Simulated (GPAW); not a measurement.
An input for GPAW 26.7.0 (BN (R3m)):

```python
import json
import numpy as np
from gpaw.mpi import world
from gpaw.response.g0w0 import G0W0

gw = G0W0('full.gpw',
    filename='gw',
    kpts=[0, 22, 45, 60],
    bands=(2, 6),
    ecut=150,
    nbands=76,
    integrate_gamma='WS',
    frequencies={'type': 'nonlinear', 'domega0': 0.3, 'omega2': 30.0},
    eta=0.3,
    nblocksmax=True)
gw.calculate()
res = {mode: {k: v for k, v in r.items() if k != 'sigma_eskwn'}
       for mode, r in gw.all_results.items()}

if world.rank == 0:
    with open('result.json', 'w') as f:
        json.dump(res, f, default=lambda x: x.tolist())
```

```sh
mpirun -n 8 gpaw python run.py
```

The stored states that it reads are on a 8×8×8 mesh. It takes space group R3m (No. 160, trigonal). The conventional cell has a = 2.502 Å, b = 2.502 Å, c = 10.119 Å, α = 90.00°, β = 90.00°, γ = 120.00°. Nearest to B lie 3 N at 1.44 Å. N has 3 B at 1.44 Å nearest. Farther neighbours and most contacts between anions are not listed.

How long will it take on 8 MPI ranks of Arm Neoverse V1, shared host, and how much memory?

It took 13 min; on shared hardware allow 6.5 min to 26 min. Peak host memory was 2.3 GiB.

The screening grows as filled bands × empty bands × pairs of k points, times the square of the screening basis for the matrix.

[Paths, hosts, dates, memory and timing lines, banners, echoed tables and standing remarks are left out of the program output.]

[Logs are printed without paths, hosts, clocks, repeated set-up lines and the standing remarks that a program may print on its own settings, such as how far it seeks lower states.]

[Runs of the session that timed out or met a known fault of the program may be left out.]

[Hosts, paths, dates, database ids (printed as entryN), source tags and the programs' standing remarks are cut or masked in the printed files.]
